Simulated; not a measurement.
# The substitutional impurity Cd_Si in Si3N4 (P6_3/m) at charge 0

Aim: the structure, spin and electronic states of Cd_Si in Si3N4 (P6_3/m) with charge 0. The model is a cell of 126 host atoms with 1 Si taken out and 1 Cd put in.

Main program and level: unnamed code; plane-wave PAW DFT, PBEsol; relaxation and single points of a defect supercell.

## Step 1: The starting structure

The cell holds 126 atoms: 53 Si, 72 N and 1 Cd. Its edges and angles: a = 13.206 Å, b = 13.206 Å, c = 8.731 Å, α = 90.0°, β = 90.0°, γ = 120.0°. It derives from Si3N4 (space group P6_3/m). Nearest the centre at fractional (0.353, 0.473, 0.583): Cd44 at 0.00 Å, N62 at 1.73 Å, N113 at 1.74 Å, N71 at 1.74 Å, N67 at 1.74 Å, Si86 at 2.91 Å, Si2 at 2.91 Å, Si56 at 3.00 Å.

The host's dielectric constants go in as inputs: (4.29, 4.29, 4.37) for the electrons alone, (8.29, 8.29, 8.25) with the ions, from a response run on this crystal (DFPT, PBEsol) at that run's own cell.

The cell's shortest repeat is 8.7 Å.

The run is spin-polarised, with the moment locked to 2 μB.

## Step 2: Relaxation, PBEsol

Random displacements of about 0.05 Å break the site symmetry at the start, so that the relaxation can reach a distorted minimum if there is one. Forces are taken at one point at (¼, ¼, ¼). The moment is locked at 2 μB to get this spin state; other moments, where tried, are runs of their own.

q0_M2.relax/input.yaml reads:

```yaml
crystal:
  lattice:
    - [11.43668588, 6.60297367, 0.0]
    - [-11.43668588, 6.60297367, 0.0]
    - [0.0, 0.0, 2.91025578]
  atoms:
    - { symbol: Si, position: [0.01950046, 0.80655545, 0.75] }
    - { symbol: Si, position: [0.3528338, 0.47322211, 0.75] }
    - { symbol: Si, position: [0.68616713, 0.13988878, 0.75] }
    - { symbol: Si, position: [0.21294502, 0.01950046, 0.25] }
    - { symbol: Si, position: [0.54627835, 0.68616713, 0.25] }
    - { symbol: Si, position: [0.87961168, 0.3528338, 0.25] }
    - { symbol: Si, position: [0.13988878, 0.45372165, 0.25] }
    - { symbol: Si, position: [0.47322211, 0.12038832, 0.25] }
    - { symbol: Si, position: [0.80655545, 0.78705498, 0.25] }
    - { symbol: Si, position: [0.19344455, 0.21294502, 0.75] }
    - { symbol: Si, position: [0.52677789, 0.87961168, 0.75] }
    - { symbol: Si, position: [0.86011122, 0.54627835, 0.75] }
    - { symbol: Si, position: [0.12038832, 0.6471662, 0.75] }
    - { symbol: Si, position: [0.45372165, 0.31383287, 0.75] }
    - { symbol: Si, position: [0.78705498, 0.98049954, 0.75] }
    - { symbol: Si, position: [0.31383287, 0.86011122, 0.25] }
    - { symbol: Si, position: [0.6471662, 0.52677789, 0.25] }
    - { symbol: Si, position: [0.98049954, 0.19344455, 0.25] }
    - { symbol: "N", position: [0.0, 0.66666667, 0.75] }
    - { symbol: "N", position: [0.33333333, 0.33333333, 0.75] }
    - { symbol: "N", position: [0.66666667, 0.0, 0.75] }
    - { symbol: "N", position: [0.0, 0.33333333, 0.25] }
    - { symbol: "N", position: [0.33333333, 0.0, 0.25] }
    - { symbol: "N", position: [0.66666667, 0.66666667, 0.25] }
    - { symbol: "N", position: [0.21345843, 0.45653274, 0.75] }
    - { symbol: "N", position: [0.54679176, 0.12319941, 0.75] }
    - { symbol: "N", position: [0.8801251, 0.78986608, 0.75] }
    - { symbol: "N", position: [0.09025902, 0.8801251, 0.25] }
    - { symbol: "N", position: [0.42359235, 0.54679176, 0.25] }
    - { symbol: "N", position: [0.75692569, 0.21345843, 0.25] }
    - { symbol: "N", position: [0.12319941, 0.57640765, 0.25] }
    - { symbol: "N", position: [0.45653274, 0.24307431, 0.25] }
    - { symbol: "N", position: [0.78986608, 0.90974098, 0.25] }
    - { symbol: "N", position: [0.21013392, 0.09025902, 0.75] }
    - { symbol: "N", position: [0.54346726, 0.75692569, 0.75] }
    - { symbol: "N", position: [0.87680059, 0.42359235, 0.75] }
    - { symbol: "N", position: [0.1198749, 0.21013392, 0.25] }
    - { symbol: "N", position: [0.45320824, 0.87680059, 0.25] }
    - { symbol: "N", position: [0.78654157, 0.54346726, 0.25] }
    - { symbol: "N", position: [0.24307431, 0.78654157, 0.75] }
    - { symbol: "N", position: [0.57640765, 0.45320824, 0.75] }
    - { symbol: "N", position: [0.90974098, 0.1198749, 0.75] }
  supercell: [1, 1, 3]
  defects: [{ substitution: { at: 43, symbol: Cd } }]
basis:
  ecutwfc: 420
  xc_grid: 2
hamiltonian:
  xc: pbesol
  pseudopotentials: { kind: paw, paw: { folder: soft_1 }, xc_functional: pbe }
kpoints:
  mp_grid: { grid: [1, 1, 1], shift: [0.25, 0.25, 0.25] }
magnetization:
  spin_polarized: true
  initial_magnetization: 2
  spin_locking: { lock_magnetization: hard }
scf:
  occupations: { method: fixed }
  max_iter: 80
output:
  forces: true
  charged_corrections: { epsilon: [4.29, 4.29, 4.37], static_epsilon: [8.29, 8.29, 8.25] }
relax:
  f_tol: 0.02
  max_steps: 80
  random_displacement: { amplitude: 0.05, seed: 8743 }
checkpoint:
  write: "../q0_M2.relax.run"
  compress: false
  write_wavefunctions: true
  write_every: 100000
```

Command:

```console
$ dft run input.yaml --threads 8 --pin off --max-ram 15073MiB --backend cpu --events-out ev --progress --plain --runs-dir out
```

Numbers of over 12 decimals in the logs are rounded to 6 here.

Output:

```text
[... repeated set-up lines and file paths are left out, and long positions are rounded to six places ...]
Engine: dft, aarch64-unknown-linux-gnu
Pseudopotentials: kind: paw
Pseudopotential: Si, paw, valence charge 4, recommended cutoff 420 eV (normal), soft_1/Si.paw
Pseudopotential: N, paw, valence charge 5, recommended cutoff 420 eV (normal), soft_1/N.paw
Pseudopotential: Cd, paw, valence charge 20, recommended cutoff 420 eV (normal), soft_1/Cd.paw
Functional definition: PBEsol
  exchange = pbesol_x
  correlation = pbesol_c
Crystal: 126 atoms, lattice volume = 1318.628 Å³
Basis set: ecut = 420 eV, 25805 PW (Γ), exchange–correlation on 180×180×120 points (8 copies of the dense FFT grid, shifted against one another)
Bands: 423, of which v1, the nominal top of the filled ones, is band 296 counted from 1 (295 counted from 0)
Symmetry: 1 space group operations
k-points: 1
Non-local potential: Si, projectors of the file, l = 0: 2, l = 1: 2, l = 2: 1
Non-local potential: N, projectors of the file, l = 0: 2, l = 1: 2, l = 2: 1
Non-local potential: Cd, projectors of the file, l = 0: 3, l = 1: 2, l = 2: 2, l = 3: 1
PAW form: soft (Blöchl's): semilocal exchange-correlation on the pseudo side does not see the compensation charge
PAW frozen core: Si, regenerated for the run's functional, and the local potential with it (the file was generated under x = pbe(κ = 0.804, μ = 0.219515), c = pbe(β = 0.066725))
PAW frozen core: N, regenerated for the run's functional, and the local potential with it (the file was generated under x = pbe(κ = 0.804, μ = 0.219515), c = pbe(β = 0.066725))
PAW frozen core: Cd, regenerated for the run's functional, and the local potential with it (the file was generated under x = pbe(κ = 0.804, μ = 0.219515), c = pbe(β = 0.066725))
PAW one-centre angular grid: Si, 110 points (default); XC on 64 Gauss nodes
PAW one-centre angular grid: N, 110 points (default); XC on 64 Gauss nodes
PAW one-centre angular grid: Cd, 590 points (default); XC on 64 Gauss nodes
Initial density: superposition of atomic densities (chi_scale 0.1, normalization cell, long waves kept (reshape's long-wave potential 0.53 eV rms))
Starting moments: Σ|m| = 2 μB on 126 of 126 sites
Initial wavefunctions: pseudopotential atomic-orbital guess
Functional: x = pbesol(κ = 0.804, μ = 0.123457), c = pbesol(β = 0.046)
SCF iter   1: F=—  HF=-68609.108042 eV  |F-HF|=—  |Δ(HF+E_count)|=         —  Δρ=7.46e-2 (↑7.46e-2 ↓7.36e-2)  dr2=3.32e2  dr2_m=1.21e-1  M=2.000 μB ∫|m|=2.017 μB  β_m=0.30  ethr=3.10e-3  ⟨swp⟩=7.0  Hψ=3332  notcnv=0  defer=244
preconditioner: auto → Resta (q_TF=auto, 2.387 Å⁻¹)  ε∞=3.6  [insulator: Δε(μ)=0.045 eV  Ē_g=15.408 eV  n_scr=294 (ndim 8)  ℏωp=24.7 eV  f_vac=0.011  ε∞_Penn≈3.6]
spin=Collinear: Resta preconditioning applied to the charge; magnetization (m = ρ↑ − ρ↓) channel mixes plain (no charge-response kernel on spin).
SCF iter   2: F=—  HF=-68530.998974 eV  |F-HF|=—  |Δ(HF+E_count)|=    7.81e1  Δρ=3.86e-2 (↑3.86e-2 ↓3.79e-2)  dr2=8.05e1  dr2_m=2.44e-1  M=2.000 μB ∫|m|=2.256 μB  β_m=0.43  ethr=3.10e-3  ⟨swp⟩=3.5  Hψ=1471  notcnv=0  defer=249
SCF iter   3: F=—  HF=-68509.118651 eV  |F-HF|=—  |Δ(HF+E_count)|=    2.19e1  Δρ=1.52e-2 (↑1.49e-2 ↓1.52e-2)  dr2=6.78e0  dr2_m=6.44e-2  M=2.000 μB ∫|m|=2.451 μB  β_m=0.54  ethr=3.10e-3  ⟨swp⟩=3.5  Hψ=1202  notcnv=0  defer=249
SCF iter   4: F=—  HF=-68508.320193 eV  |F-HF|=—  |Δ(HF+E_count)|=   7.98e-1  Δρ=8.33e-3 (↑6.19e-3 ↓8.33e-3)  dr2=2.21e0  dr2_m=7.61e-2  M=2.000 μB ∫|m|=2.181 μB  β_m=0.60  ethr=1.15e-3  ⟨swp⟩=2.5  Hψ=881  notcnv=0  defer=249
SCF iter   5: F=—  HF=-68508.158510 eV  |F-HF|=—  |Δ(HF+E_count)|=   1.62e-1  Δρ=3.57e-3 (↑1.95e-3 ↓3.57e-3)  dr2=5.28e-1  dr2_m=1.54e-2  M=2.000 μB ∫|m|=2.123 μB  β_m=0.51  ethr=3.73e-4  ⟨swp⟩=3.0  Hψ=1111  notcnv=0  defer=250
SCF iter   6: F=—  HF=-68508.106152 eV  |F-HF|=—  |Δ(HF+E_count)|=   5.24e-2  Δρ=1.30e-3 (↑8.32e-4 ↓1.30e-3)  dr2=6.82e-2  dr2_m=3.37e-3  M=2.000 μB ∫|m|=2.111 μB  β_m=0.69  ethr=8.93e-5  ⟨swp⟩=2.5  Hψ=1177  notcnv=0  defer=250
SCF iter   7: F=—  HF=-68508.125603 eV  |F-HF|=—  |Δ(HF+E_count)|=   1.95e-2  Δρ=1.03e-3 (↑4.22e-4 ↓1.03e-3)  dr2=3.66e-2  dr2_m=2.05e-3  M=2.000 μB ∫|m|=2.083 μB  β_m=0.64  ethr=1.15e-5  ⟨swp⟩=4.0  Hψ=1276  notcnv=0  defer=250
SCF iter   8: F=—  HF=-68508.129913 eV  |F-HF|=—  |Δ(HF+E_count)|=   4.31e-3  Δρ=8.10e-4 (↑2.59e-4 ↓8.10e-4)  dr2=2.13e-2  dr2_m=1.31e-3  M=2.000 μB ∫|m|=2.074 μB  β_m=0.54  ethr=6.19e-6  ⟨swp⟩=3.5  Hψ=1129  notcnv=0  defer=250
SCF iter   9: F=—  HF=-68508.129715 eV  |F-HF|=—  |Δ(HF+E_count)|=   1.98e-4  Δρ=2.00e-4 (↑1.20e-4 ↓2.00e-4)  dr2=2.03e-3  dr2_m=6.39e-5  M=2.000 μB ∫|m|=2.070 μB  β_m=0.57  ethr=3.61e-6  ⟨swp⟩=2.0  Hψ=1040  notcnv=0  defer=250
SCF iter  10: F=—  HF=-68508.130098 eV  |F-HF|=—  |Δ(HF+E_count)|=   3.84e-4  Δρ=8.33e-5 (↑4.92e-5 ↓8.33e-5)  dr2=3.43e-4  dr2_m=1.32e-5  M=2.000 μB ∫|m|=2.067 μB  β_m=0.68  ethr=3.42e-7  ⟨swp⟩=2.0  Hψ=1167  notcnv=0  defer=250
SCF iter  11: F=—  HF=-68508.130538 eV  |F-HF|=—  |Δ(HF+E_count)|=   4.39e-4  Δρ=5.52e-5 (↑3.22e-5 ↓5.52e-5)  dr2=1.27e-4  dr2_m=5.72e-6  M=2.000 μB ∫|m|=2.066 μB  β_m=0.63  ethr=5.79e-8  ⟨swp⟩=2.0  Hψ=1229  notcnv=0  defer=250
SCF iter  12: F=—  HF=-68508.130589 eV  |F-HF|=—  |Δ(HF+E_count)|=   5.19e-5  Δρ=2.48e-5 (↑1.54e-5 ↓2.48e-5)  dr2=2.42e-5  dr2_m=1.25e-6  M=2.000 μB ∫|m|=2.066 μB  β_m=0.64  ethr=2.14e-8  ⟨swp⟩=2.0  Hψ=1134  notcnv=0  defer=250
SCF iter  13: F=-68508.130611 eV  HF=-68508.130609 eV  |F-HF|=1.59e-6  |Δ(HF+E_count)|=   1.96e-5  Δρ=6.22e-6 (↑5.57e-6 ↓6.22e-6)  dr2=1.73e-6  dr2_m=7.83e-8  M=2.000 μB ∫|m|=2.066 μB  ethr=1.69e-9  ⟨swp⟩=3.5  Hψ=2041  notcnv=0
SCF 1 converged in 13 iterations: F = -68508.130611 eV  dr2 = 1.73e-6
  greatest PAW one-centre occupation: 1.000 electrons in one spin orbital (limit 2), on the Cd atom at site 43 (counted from 0), in its partial waves of l = 0
relax step   1: F+E_penalty+E_count = -68508.13061070 eV  Δ(F+E_penalty+E_count) = +0.000e0 eV  max|allowed force component| = 1.381e1 eV/Å  Δτ_max = 0.0000 Å  (13 SCF iters, dr2 threshold 1.00e-5 eV, accepted)
[... the SCF cycles and remarks between the steps are left out from here to the last step ...]
relax step   2: F+E_penalty+E_count = -68515.50258286 eV  Δ(F+E_penalty+E_count) = -7.372e0 eV  max|allowed force component| = 5.021e0 eV/Å  Δτ_max = 0.1873 Å  (12 SCF iters, dr2 threshold 1.00e-4 eV, accepted)
relax step   3: F+E_penalty+E_count = -68518.25484056 eV  Δ(F+E_penalty+E_count) = -2.752e0 eV  max|allowed force component| = 5.772e-1 eV/Å  Δτ_max = 0.1759 Å  (13 SCF iters, dr2 threshold 1.00e-4 eV, accepted)
relax step   4: F+E_penalty+E_count = -68518.29732614 eV  Δ(F+E_penalty+E_count) = -4.249e-2 eV  max|allowed force component| = 6.753e-1 eV/Å  Δτ_max = 0.1629 Å  (9 SCF iters, dr2 threshold 2.08e-5 eV, accepted)
relax step   5: F+E_penalty+E_count = -68518.36644609 eV  Δ(F+E_penalty+E_count) = -6.912e-2 eV  max|allowed force component| = 1.454e-1 eV/Å  Δτ_max = 0.1136 Å  (9 SCF iters, dr2 threshold 2.85e-5 eV, accepted)
relax step   6: F+E_penalty+E_count = -68518.36973684 eV  Δ(F+E_penalty+E_count) = -3.291e-3 eV  max|allowed force component| = 1.845e-1 eV/Å  Δτ_max = 0.0390 Å  (10 SCF iters, dr2 threshold 1.32e-6 eV, accepted)
relax step   7: F+E_penalty+E_count = -68518.37553399 eV  Δ(F+E_penalty+E_count) = -5.797e-3 eV  max|allowed force component| = 8.608e-2 eV/Å  Δτ_max = 0.0176 Å  (8 SCF iters, dr2 threshold 2.13e-6 eV, accepted)
relax step   8: F+E_penalty+E_count = -68518.37621235 eV  Δ(F+E_penalty+E_count) = -6.784e-4 eV  max|allowed force component| = 2.900e-2 eV/Å  Δτ_max = 0.0040 Å  (7 SCF iters, dr2 threshold 1.61e-6 eV, accepted)
SCF iter   1: F=—  HF=-68518.376848 eV  |F-HF|=—  |Δ(HF+E_count)|=         —  Δρ=8.59e-5 (↑6.40e-5 ↓8.59e-5)  dr2=2.90e-4  dr2_m=1.12e-5  M=2.000 μB ∫|m|=2.139 μB  β_m=0.30  ethr=3.89e-7  ⟨swp⟩=4.0  Hψ=1608  notcnv=0  defer=250
SCF iter   2: F=—  HF=-68518.376814 eV  |F-HF|=—  |Δ(HF+E_count)|=   3.38e-5  Δρ=5.16e-5 (↑4.55e-5 ↓5.16e-5)  dr2=9.53e-5  dr2_m=3.24e-6  M=2.000 μB ∫|m|=2.139 μB  β_m=0.39  ethr=4.89e-8  ⟨swp⟩=2.0  Hψ=864  notcnv=0  defer=244
SCF iter   3: F=—  HF=-68518.376376 eV  |F-HF|=—  |Δ(HF+E_count)|=   4.38e-4  Δρ=3.11e-5 (↑2.79e-5 ↓3.11e-5)  dr2=3.69e-5  dr2_m=1.24e-6  M=2.000 μB ∫|m|=2.139 μB  β_m=0.56  ethr=1.61e-8  ⟨swp⟩=2.5  Hψ=883  notcnv=0  defer=244
SCF iter   4: F=—  HF=-68518.376369 eV  |F-HF|=—  |Δ(HF+E_count)|=   7.74e-6  Δρ=1.90e-5 (↑6.55e-6 ↓1.90e-5)  dr2=1.14e-5  dr2_m=7.79e-7  M=2.000 μB ∫|m|=2.139 μB  β_m=0.47  ethr=6.24e-9  ⟨swp⟩=2.0  Hψ=1051  notcnv=0  defer=244
SCF iter   5: F=—  HF=-68518.376367 eV  |F-HF|=—  |Δ(HF+E_count)|=   1.07e-6  Δρ=4.00e-6 (↑3.56e-6 ↓4.00e-6)  dr2=5.50e-7  dr2_m=2.21e-8  M=2.000 μB ∫|m|=2.139 μB  β_m=0.57  ethr=1.92e-9  ⟨swp⟩=2.0  Hψ=1050  notcnv=0  defer=244
SCF iter   6: F=—  HF=-68518.376367 eV  |F-HF|=—  |Δ(HF+E_count)|=   2.59e-8  Δρ=1.84e-6 (↑1.15e-6 ↓1.84e-6)  dr2=1.03e-7  dr2_m=7.98e-9  M=2.000 μB ∫|m|=2.139 μB  β_m=0.59  ethr=9.29e-11  ⟨swp⟩=2.0  Hψ=1123  notcnv=0  defer=244
iter 7 did not close the SCF: its close was put off for a magnetic moment that had not settled (scf_convergence_deferred on its scf_iter line)
SCF iter   7: F=-68518.376367 eV  HF=-68518.376367 eV  |F-HF|=1.12e-8  |Δ(HF+E_count)|=   2.95e-9  Δρ=9.27e-7 (↑4.33e-7 ↓9.27e-7)  dr2=2.27e-8  dr2_m=1.88e-9  M=2.000 μB ∫|m|=2.139 μB  β_m=0.59  ethr=1.69e-11  ⟨swp⟩=3.0  Hψ=2014  notcnv=0
SCF iter   8: F=-68518.376367 eV  HF=-68518.376367 eV  |F-HF|=1.19e-9  |Δ(HF+E_count)|=  5.82e-10  Δρ=4.31e-7 (↑2.45e-7 ↓4.31e-7)  dr2=5.09e-9  dr2_m=4.74e-10  M=2.000 μB ∫|m|=2.139 μB  ethr=3.84e-12  ⟨swp⟩=1.0  Hψ=1905  notcnv=0
SCF 9 converged in 8 iterations: F = -68518.376367 eV  dr2 = 5.09e-9
relax step   9: F+E_penalty+E_count = -68518.37636744 eV  Δ(F+E_penalty+E_count) = -1.551e-4 eV  max|allowed force component| = 5.640e-3 eV/Å  Δτ_max = 0.0014 Å  (8 SCF iters, accepted)
NSCF: frozen V_eff on 1 k-points
the band table was solved once a step of the walk had ended and its energy, with any forces and stress, was formed, with the checks that follow a solve (4429 applications of the Hamiltonian). They found nothing against the state; [...]
SCF converged after 8 iterations
Stability checked in part: among states of this total moment the steps that led to this state did not find it unstable. No probe was made; neither looks for a lower state of another moment (fixed_total_moment; see scf.lower_state_search)
Magnetization: 2.0000 μB (297.0000 up, 295.0000 down)
Absolute magnetization: 2.1416 μB (∫|ρ↑−ρ↓|, with the PAW one-centre terms)
Spin contamination: 0.0038 ħ² per cell (⟨S²⟩ above its minimum at these occupations)
Per-site moments (μB) at R_I (Å): [(-4.8067445799142155e-5, 0.711604), (0.000314038, 0.682553), (2.976804282284838e-5, 0.709309), [... 123 left out ...]
Free energy (F): -68518.376367 eV
Harris-Foulkes:  -68518.376367 eV  (|F-HF|=1.19e-9)
Internal energy: -68518.376367 eV  (E = F + TS)
E sigma→0 (E₀):  -68518.376367 eV
Fermi energy:    8.077901 (↑ 8.012883, ↓ 8.077901) eV
--- Per-component energies (eV) ---
  E_band       = 60.913926
  E_kinetic    = 12364.338001
  E_local      = -23001.720022  (includes V_loc(G=0)·N_el)
  E_nonlocal   = 3781.960592
  E_hartree    = 8676.400077
  E_xc         = -7478.343666
  E_vxc        = -8285.439019  (∫ρ·V_xc dr)
  E_paw        = -39326.920190  (= ΣΔE_a)
  E_vpaw       = -2151.090264  (= ΣTr[D̂ρ^β])
  E_aug_tail   = 0.065108  (compensation charges beyond the density's cutoff)
  E_ewald      = -23538.194060
  E_core_change = 4.037793  (= ΣΔE_core)
  E_smearing   = -0.000000  (= −TS)
  E_closure    = -0.000000  (closes the sum)
  Σ components = -68518.376367   (vs F -68518.376367, Δ=0.00e0)
--- Forces (eV/Å), atoms counted from 1 ---
  atom   1  Si    -0.00175172    -0.00009205     0.00104248
  atom   2  Si    -0.00287741     0.00324703    -0.00110007
  [... 41 atoms left out ...]
  atom  44  Cd    -0.00104137     0.00074865     0.00238865
  [... 2 atoms left out ...]
  atom  47  Si     0.00007061     0.00132708    -0.00068854
  [... 4 atoms left out ...]
  atom  52  Si     0.00210924     0.00201176    -0.00109838
  [... 3 atoms left out ...]
  atom  56  Si     0.00035573     0.00111594     0.00130446
  [... 5 atoms left out ...]
  atom  62  N     -0.00171980    -0.00500592    -0.00164410
  [... 4 atoms left out ...]
  atom  67  N      0.00068924     0.00120618    -0.00104223
  [... 3 atoms left out ...]
  atom  71  N      0.00296190    -0.00302526    -0.00387639
  [... 14 atoms left out ...]
  atom  86  Si    -0.00024735    -0.00425624     0.00005695
  [... 26 atoms left out ...]
  atom 113  N      0.00317268     0.00259211     0.00021403
  [... 13 atoms left out ...]
  max |Σ_I F_I| component: 2.19e-5 eV/Å
--- Band table (eV) ---
  k-point 0 ↑: bands = ["-92.3046", "-53.4467", "-53.4293", "-53.3956", [... 415 left out ...] "17.3016", "17.3528", "17.3655", "17.3821"]
  k-point 0 ↓: bands = ["-92.2445", "-53.3920", "-53.3667", "-53.3373", [... 415 left out ...] "17.3136", "17.3632", "17.3751", "17.3910"]
--- Relaxed structure (9 steps of the walk, 9 accepted, 0 SCFs on fresh bases) ---
  F+E_penalty+E_count = -68518.37636744 eV   max|allowed force component| = 5.640e-3 eV/Å
  atoms:
    - { symbol: Si, position: [0.018745, 0.805394, 0.247852] }
    - { symbol: Si, position: [0.352395, 0.476506, 0.247228] }
    [... 41 atoms left out ...]
    - { symbol: Cd, position: [0.357209, 0.477209, 0.582442] }
    [... 2 atoms left out ...]
    - { symbol: Si, position: [0.553382, 0.693566, 0.411053] }
    [... 4 atoms left out ...]
    - { symbol: Si, position: [0.185465, 0.200426, 0.583112] }
    [... 3 atoms left out ...]
    - { symbol: Si, position: [0.458603, 0.309947, 0.583544] }
    [... 5 atoms left out ...]
    - { symbol: N, position: [0.328361, 0.307432, 0.583490] }
    [... 4 atoms left out ...]
    - { symbol: N, position: [0.185180, 0.441083, 0.582341] }
    [... 3 atoms left out ...]
    - { symbol: N, position: [0.437947, 0.560528, 0.386754] }
    [... 14 atoms left out ...]
    - { symbol: Si, position: [0.352571, 0.476330, 0.917838] }
    [... 26 atoms left out ...]
    - { symbol: N, position: [0.438826, 0.559906, 0.778223] }
    [... 13 atoms left out ...]
```

Run time: 7.2 min. Hardware: 8 threads of Arm Neoverse V1, shared host; peak memory 5.8 GiB; 55 min of CPU time.

Relaxation path:

```csv
step,energy less that of the first step (eV),largest force component (eV/Å)
1,0.0000,13.8105
2,-7.3720,5.0211
3,-10.1242,0.5772
4,-10.1667,0.6753
5,-10.2358,0.1454
6,-10.2391,0.1845
7,-10.2449,0.0861
8,-10.2456,0.0290
9,-10.2458,0.0056
```

The atoms that moved most (Å, from the sites as typed, ahead of the random displacement, the mean shift of all atoms taken out):

```csv
atom,dx,dy,dz,length
N67,-0.143,-0.285,-0.003,0.319
N71,0.010,0.189,-0.256,0.318
N113,0.027,0.191,0.252,0.317
N62,0.243,-0.200,0.007,0.315
N76,0.021,-0.170,-0.002,0.171
N35,0.007,0.143,-0.034,0.147
Si52,0.055,-0.132,0.003,0.143
N119,0.007,0.137,0.030,0.141
```

The largest force component ends at 0.0056 eV/Å, within the tolerance of 0.02 eV/Å. The energy fell by 10.25 eV, counted from the randomly displaced start.

Neighbours of Cd44 at the end:

```csv
atom,distance (Å)
N71,2.023
N113,2.025
N67,2.075
N62,2.078
Si2,2.927
Si86,2.929
N83,3.061
Si56,3.103
Si47,3.116
Si89,3.119
```

[end of part 1 of 2]

[Logs are printed without paths, hosts, clocks, repeated set-up lines and the standing remarks that a program may print on its own settings, such as how far it seeks lower states.]

[Hosts, paths, dates, database ids (printed as entryN), source tags and the programs' standing remarks are cut or masked in the printed files.]

[A defect's name tells the site on which it was built; relaxed atoms can leave that site.]

[For some hosts the program warned that the k-mesh of the response run may be too coarse for force constants and the static dielectric constant; such warnings are not shown here.]
